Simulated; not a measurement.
# Ge (I4_1/amd, 2 atoms in the cell): heat capacity C_V against temperature, fitted and tested on a withheld row

This is not the structure that Ge takes at ambient pressure and room temperature (diamond type); it is a model or a phase of other conditions.

System: Ge (I4_1/amd, 2 atoms in the cell), 2 Ge in the cell. Cell as run: a = 3.884, b = 3.884, c = 3.884 Å, angles 97.4, 97.4, 137.9°, 2 atoms. From the study “Lattice dynamics of Ge (I4_1/amd, 2 atoms in the cell)”.

Method: DFT PBEsol, scalar-relativistic, plane waves, PAW; PAW set soft_1. Settings shared by all rows: cutoff 420 eV, 16×16×16 k-mesh, 4×4×4 q-mesh, Methfessel-Paxton occupations, smearing width 0.2 eV, PAW set soft 1. These are harmonic frequencies at zero temperature: anharmonic shifts, linewidths and thermal expansion are left out.

Harmonic thermodynamic functions per atom, from the density of states. Interpolated from a 4×4×4 q mesh.

Computed values, one withheld:

```
temperature (K)  heat capacity C_V (J/mol-atom/K)
              0                              0.00
             50                             10.99
            100                             19.33
            200                             23.30
            300                             24.19
            400                             24.51
            500                             24.67
            600                             24.75
            700                             24.80
            800                             24.83
            900                             24.86
           1000                                 ?
```

Fit the rows given and predict the heat capacity C_V at temperature = 1000 K.

**Law.** At high temperature the harmonic heat capacity approaches 3R as C_V = 3R (1 − Θ²/20T² + b/T⁴), a parabola in 1/T², with Θ the second-moment Debye temperature. Only rows above 0.85 × 3R are used. In symbols, C_V = c0 + c1 w + c2 w², w = 10⁴/T², with heat capacity C_V in J/mol-atom/K.

**Fit.** Least squares on 8 rows gives c0 = 24.942, c1 = -6.9498 and c2 = 1.5292.

```
temperature (K)         w  computed     fit  computed − fit
            200      0.25     23.30  23.300           0.000
            300   0.11111     24.19  24.189           0.001
            400    0.0625     24.51  24.514          -0.004
            500      0.04     24.67  24.666           0.004
            600  0.027778     24.75  24.750           0.000
            700  0.020408     24.80  24.801          -0.001
            800  0.015625     24.83  24.834          -0.004
            900  0.012346     24.86  24.856           0.004
```

The intercept, 24.94, stands against 3R = 24.94 J/(mol K). From the linear term, Θ = √(−20 × 10⁴ c1 / c0) = 236 K.

**Prediction.** At temperature = 1000 K, w = 0.01, so the law predicts 24.873 J/mol-atom/K. The computed value is 24.87 J/mol-atom/K, within one unit of its last digit of the prediction. The row lies beyond the fitted rows, so this is an extrapolation. The miss is of the size of the rounding of the printed values.

Run time: 7.3 min on 8 threads of Arm Neoverse V2, shared host (DFPT phonons, PBEsol, Ge, 2 atoms, k-mesh 16×16×16, cutoff 420 eV, q-mesh 4×4×4).

[Logs are printed without paths, hosts, clocks, repeated set-up lines and the standing remarks that a program may print on its own settings, such as how far it seeks lower states.]

[Hosts, paths, dates, database ids (printed as entryN), source tags and the programs' standing remarks are cut or masked in the printed files.]
